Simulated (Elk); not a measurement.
## NaScSe2: convergence and level of theory in optics

How far do the settings move the optical read-outs of NaScSe2?

Method: DFT, PBE, all-electron APW+lo, Dirac cores, scalar-relativistic bands, independent-particle optical response without local fields, in Elk 11.2.3 (patched build).

Most raw output is cut from this account.

## 1. The structure

It takes space group R-3m (No. 166, trigonal). Conventional cell: a = 3.919 Å, b = 3.919 Å, c = 20.708 Å, α = 90.00°, β = 90.00°, γ = 120.00°. Se has 3 Sc at 2.72 Å and 3 Na at 2.98 Å nearest. Nearest to Sc lie 6 Se at 2.72 Å. Nearest to Na lie 6 Se at 2.98 Å. Farther neighbours and most contacts between anions are not listed.

## 2. Ground state

The self-consistent density comes first; it also tells whether there is a gap, which decides the occupations and the need for a Drude term.

This step: DFT, PBE, all-electron APW+lo, Dirac cores, scalar-relativistic bands, ground state (Elk 11.2.3 (patched build)).

File elk.in:

```
tasks
  0
  120

xctype
  20

nempty
  14

lorbcnd
  .true.

rgkmax
  7.0

swidth
  0.0018375

maxscl
  100

epsengy
  1e-05

sppath
  './'

avec
  3.703012762103 2.137935415013 13.044155828671
  -3.703012762103 2.137935415013 13.044155828671
  0.000000000000 -4.275870830025 13.044155828671

atoms
  3
  'Se.in'
  2
  0.760420000000 0.760420000000 0.760420000000   0.000 0.000 0.000
  0.239580000000 0.239580000000 0.239580000000   0.000 0.000 0.000
  'Sc.in'
  1
  0.500000000000 0.500000000000 0.500000000000   0.000 0.000 0.000
  'Na.in'
  1
  0.000000000000 0.000000000000 0.000000000000   0.000 0.000 0.000

ngridk
  6 6 6
```

Command:

```
$ OMP_NUM_THREADS=2 elk
```

Run time: 46 s. Hardware: 2 threads of AMD EPYC 9R45, shared host; peak memory 0.15 GiB.

Read-outs, printed or worked out from the files:

- total energy: -5787 Ha
- Fermi energy: 4.406 eV
- DOS at the Fermi level: 6.20e-6 states/eV/cell
- gap on the k-mesh: 1.266 eV
- direct gap on the mesh: 1.934 eV

There is a gap, 1.27 eV on this mesh (points off the mesh can give less), so no carriers' term is needed.

## 3. Independent particles

The spectrum is a sum over vertical transitions between filled and empty bands at the fixed density, so many empty bands are needed.

This step: DFT, PBE, all-electron APW+lo, Dirac cores, scalar-relativistic bands, independent-particle optical response without local fields (Elk 11.2.3 (patched build)).

Edit elk.in of step 2 so:

```diff
@@ -1,4 +1,7 @@
 tasks
-  0
-  120
+  121
+
+optcomp
+  1 1
+  3 3
 
@@ -17,9 +20,7 @@
 swidth
-  0.0018375
+  0.0110248
 
-maxscl
-  100
-
-epsengy
-  1e-05
+wplot
+  400 100 0
+  0.0 0.55124
```

Command:

```
$ OMP_NUM_THREADS=2 elk
```

Wall time 6.1 s (2 threads); peak memory 0.06 GiB; 12 s of CPU time.

This step gave:

- electronic dielectric constant ε∞, mean over x, y and z (by symmetry where fewer were run): 8.387

The Im ε has structure finer than the step of the table below, so its rows give means over 0.5 eV, whole bins alone (the curve runs from 0 to 15.0 eV). Peaks (eV: height): E ∥ x 2.48: 10.5, 4.01: 8.27; E ∥ z 4.39: 8.04, 6.94: 6.91.

Sum at mesh points, not converged in k; values under the direct gap are tails of Lorentzian lines. Table of Im ε by photon energy; means over each step:

| photon energy (eV) | E ∥ x | E ∥ z |
| --- | --- | --- |
| 0.5 | 0.252 | 0.0954 |
| 1.0 | 0.658 | 0.221 |
| 1.5 | 1.78 | 0.446 |
| 2.0 | 5.62 | 1.07 |
| 2.5 | 9.78 | 3.05 |
| 3.0 | 6.24 | 4.43 |
| 3.5 | 6.21 | 4.64 |
| 4.0 | 8.14 | 6.71 |
| 4.5 | 7.85 | 7.70 |
| 5.0 | 7.26 | 6.99 |
| 5.5 | 5.70 | 6.36 |
| 6.0 | 4.50 | 5.69 |
| 6.5 | 4.23 | 5.81 |
| 7.0 | 4.36 | 6.61 |
| 7.5 | 4.44 | 5.47 |
| 8.0 | 4.00 | 3.83 |
| 8.5 | 3.83 | 3.21 |
| 9.0 | 3.87 | 2.99 |
| 9.5 | 3.41 | 2.79 |
| 10.0 | 3.12 | 2.75 |
| 10.5 | 2.56 | 2.74 |
| 11.0 | 2.09 | 2.48 |
| 11.5 | 1.65 | 2.15 |
| 12.0 | 1.38 | 1.61 |
| 12.5 | 1.19 | 1.21 |
| 13.0 | 1.05 | 1.01 |
| 13.5 | 0.931 | 0.901 |
| 14.0 | 0.752 | 0.790 |
| 14.5 | 0.672 | 0.705 |

## 4. RPA with local fields

The induced potential is part of this response.

This step: DFT, PBE, all-electron APW+lo, Dirac cores, scalar-relativistic bands, RPA, optical limit (Elk 11.2.3 (patched build)).

Edit elk.in of step 3 so:

```diff
@@ -1,3 +1,9 @@
 tasks
-  121
+  320
+
+fxctype
+  1
+
+gmaxrf
+  1.5
```

Command:

```
$ OMP_NUM_THREADS=2 elk
```

Run time: 10 min. Hardware: 2 threads; peak memory 0.16 GiB.

Numbers from this step:

```
electronic dielectric constant ε∞, mean over x, y and z (by symmetry where fewer were run) : 7.161
```

The runs together, line E ∥ x. Table of Im ε, E ∥ x by photon energy; read off at these points:

| photon energy (eV) | base run | RPA with local fields |
| --- | --- | --- |
| 0.0 | 0 | - |
| 0.5 | 0.247 | 0.217 |
| 1.0 | 0.636 | 0.556 |
| 1.5 | 1.66 | 1.43 |
| 2.0 | 5.54 | 4.74 |
| 2.5 | 10.5 | 9.41 |
| 3.0 | 5.91 | 5.44 |
| 3.5 | 6.07 | 5.45 |
| 4.0 | 8.27 | 7.33 |
| 4.5 | 7.93 | 7.17 |
| 5.0 | 7.48 | 6.91 |
| 5.5 | 5.59 | 5.29 |
| 6.0 | 4.44 | 4.24 |
| 6.5 | 4.29 | 3.92 |
| 7.0 | 4.33 | 3.76 |
| 7.5 | 4.44 | 3.70 |
| 8.0 | 3.99 | 3.16 |
| 8.5 | 3.84 | 2.78 |
| 9.0 | 3.94 | 2.81 |
| 9.5 | 3.38 | 2.53 |
| 10.0 | 3.18 | 2.54 |
| 10.5 | 2.55 | 2.17 |
| 11.0 | 2.09 | 2.07 |
| 11.5 | 1.66 | 1.68 |
| 12.0 | 1.36 | 1.42 |
| 12.5 | 1.19 | 1.32 |
| 13.0 | 1.05 | 1.15 |
| 13.5 | 0.931 | 1.05 |
| 14.0 | 0.742 | 0.906 |
| 14.5 | 0.681 | 0.805 |

ε∞ goes from 8.39 to 7.16, at 13 times the base run's time with the bands' step included (this step alone took 10 min, against 6.1 s).

## 5. RPA-bootstrap kernel with scissors of 1.5 eV

The RPA-bootstrap kernel takes its long-range strength once from the RPA dielectric constant, with no iteration.

This step: DFT, PBE, all-electron APW+lo, Dirac cores, scalar-relativistic bands, linear-response TDDFT with the rbo kernel, optical limit (Elk 11.2.3 (patched build)).

Edit elk.in of step 4 so:

```diff
@@ -4,3 +4,3 @@
 fxctype
-  1
+  212
 
@@ -32,2 +32,5 @@
 
+scissor
+  0.055124
+
 sppath
```

Command:

```
$ OMP_NUM_THREADS=2 elk
```

Wall time 10 min (2 threads); peak memory 0.16 GiB.

The run ended with an error.

The program's message: “Error(genvfxc): fxctype not defined : 212 0 0”

## 6. Broadening, 0.5 eV

The broadening is typed; it stands in for lifetimes and for the finite mesh, and it sets peak heights.

This step: DFT, PBE, all-electron APW+lo, Dirac cores, scalar-relativistic bands, independent-particle optical response without local fields (Elk 11.2.3 (patched build)).

Edit elk.in of step 5 so:

```diff
@@ -1,9 +1,3 @@
 tasks
-  320
-
-fxctype
-  212
-
-gmaxrf
-  1.5
+  121
 
@@ -26,3 +20,3 @@
 swidth
-  0.0110248
+  0.0183747
 
@@ -31,5 +25,2 @@
   0.0 0.55124
-
-scissor
-  0.055124
```

Command:

```
$ OMP_NUM_THREADS=2 elk
```

Wall time 5.7 s (2 threads); peak memory 0.06 GiB.

Numbers from this step:

```
electronic dielectric constant ε∞, mean over x, y and z (by symmetry where fewer were run) : 8.291
```

The runs together, line E ∥ x. The Im ε, E ∥ x by photon energy; read off at these points:

```csv
photon energy (eV),base run,"broadening, 0.5 eV"
0.0,0,0
0.5,0.247,0.390
1.0,0.636,0.973
1.5,1.66,2.23
2.0,5.54,5.18
2.5,10.5,7.90
3.0,5.91,6.26
3.5,6.07,6.22
4.0,8.27,7.37
4.5,7.93,7.27
5.0,7.48,6.73
5.5,5.59,5.57
6.0,4.44,4.62
6.5,4.29,4.29
7.0,4.33,4.29
7.5,4.44,4.26
8.0,3.99,3.94
8.5,3.84,3.76
9.0,3.94,3.69
9.5,3.38,3.33
10.0,3.18,3.00
10.5,2.55,2.54
11.0,2.09,2.10
11.5,1.66,1.71
12.0,1.36,1.44
12.5,1.19,1.24
13.0,1.05,1.09
13.5,0.931,0.955
14.0,0.742,0.801
14.5,0.681,0.704
```

ε∞ goes from 8.39 to 8.29, at about the same cost with the bands' step included (this step alone took 5.7 s, against 6.1 s).

## 7. Long-range kernel, α = 0.5 with scissors of 1.5 eV

The long-range kernel −α/q² adds an attraction of electron and hole with one typed parameter; it suits continuum excitons, not bound series.

This step: DFT, PBE, all-electron APW+lo, Dirac cores, scalar-relativistic bands, linear-response TDDFT with the long-range kernel, α = 0.5, optical limit (Elk 11.2.3 (patched build)).

Edit elk.in of step 6 so:

```diff
@@ -1,3 +1,9 @@
 tasks
-  121
+  320
+
+fxctype
+  200
+
+gmaxrf
+  1.5
 
@@ -6,2 +12,5 @@
   3 3
+
+fxclrc
+  0.5 0.0
 
@@ -20,3 +29,3 @@
 swidth
-  0.0183747
+  0.0110248
 
@@ -25,2 +34,5 @@
   0.0 0.55124
+
+scissor
+  0.055124
```

Command:

```
$ OMP_NUM_THREADS=2 elk
```

Wall time 6.9 min (2 threads); peak memory 0.15 GiB; 11 min of CPU time.

This step gave:

| Item | Value |
| --- | --- |
| electronic dielectric constant ε∞, mean over x, y and z (by symmetry where fewer were run) | 6.714 |

The runs together, line E ∥ x. Im ε, E ∥ x against photon energy; read off at these points:

```csv
photon energy (eV),RPA with local fields,"long-range kernel, α = 0.5 with scissors of 1.5 eV"
0.50,0.217,0.0958
1.00,0.556,0.211
1.50,1.43,0.375
2.00,4.74,0.662
2.50,9.41,1.30
3.00,5.44,3.45
3.50,5.45,11.9
3.79,6.93,15.5
4.00,7.33,13.0
4.50,7.17,6.42
5.00,6.91,7.60
5.50,5.29,8.59
6.00,4.24,7.30
6.50,3.92,6.55
7.00,3.76,4.75
7.50,3.70,3.78
8.00,3.16,3.70
8.50,2.78,3.53
9.00,2.81,3.36
9.50,2.53,2.84
10.00,2.54,2.56
10.50,2.17,2.59
11.00,2.07,2.31
11.50,1.68,2.32
12.00,1.42,1.97
12.50,1.32,1.85
13.00,1.15,1.51
13.50,1.05,1.29
14.00,0.906,1.21
14.50,0.805,1.06
```

Against “RPA with local fields”: ε∞ goes from 7.16 to 6.71, in 70 % of that run's time with the bands' step included (this step alone took 6.9 min, against 10 min). Kernel and scissors change together here, so their effects are mixed.

## 8. The ladder

Missteps, static runs and runs along another axis are left out of this table.

Times include the step that made the bands; memory is that of the last step alone.

Times are for 2 threads of AMD EPYC 9R45, shared host. The series side by side:

```csv
no.,run,"electronic dielectric constant ε∞, mean over x, y and z (by symmetry where fewer were run)",time,memory (GiB)
1,independent particles,8.387,52 s,0.06
2,RPA with local fields,7.161,11 min,0.16
3,"broadening, 0.5 eV",8.291,51 s,0.06
4,"long-range kernel, α = 0.5 with scissors of 1.5 eV",6.714,7.7 min,0.15
```

## 9. What came out

```yaml
electronic_dielectric_constant_eps_infinity_mean_over_x_y_and_z_by_symmetry_where_fewer_were_run_independent_particles: 8.39
```

In words: ε∞ moves most in “long-range kernel, α = 0.5 with scissors of 1.5 eV, local fields included” (-20 %), “RPA with local fields” (-15 %) and “broadening, 0.5 eV” (-1 %). On the mesh the gap is 1.27 eV and the least direct gap 1.93 eV, so on this mesh the band edges lie at different points. Across the runs of step 8 the electronic dielectric constant ε∞, mean over x, y and z (by symmetry where fewer were run) runs from 6.71 (long-range kernel, α = 0.5 with scissors of 1.5 eV) to 8.39 (independent particles), while the wall time spans a factor of 13. In the base spectrum excitons and phonon-assisted transitions are missing, and so are local fields; PBE gaps are as a rule too small, which pulls the onset down and ε∞ up. Long-range and bootstrap kernels model the attraction of electron and hole only roughly. In the base run the sum runs over mesh points 0.31 Å⁻¹ apart with no interpolation, so peaks are partly noise of the mesh, and static values can be far off. Besides steps told in other documents, this task had 1 step that the program refused or didn't finish; those not told in a step above aren't shown.

[Machine, clock and banner lines and Python warnings are left out of the logs.]

[Logs are printed without paths, hosts, clocks, repeated set-up lines and the standing remarks that a program may print on its own settings, such as how far it seeks lower states.]

[Hosts, paths, dates, database ids (printed as entryN), source tags and the programs' standing remarks are cut or masked in the printed files.]
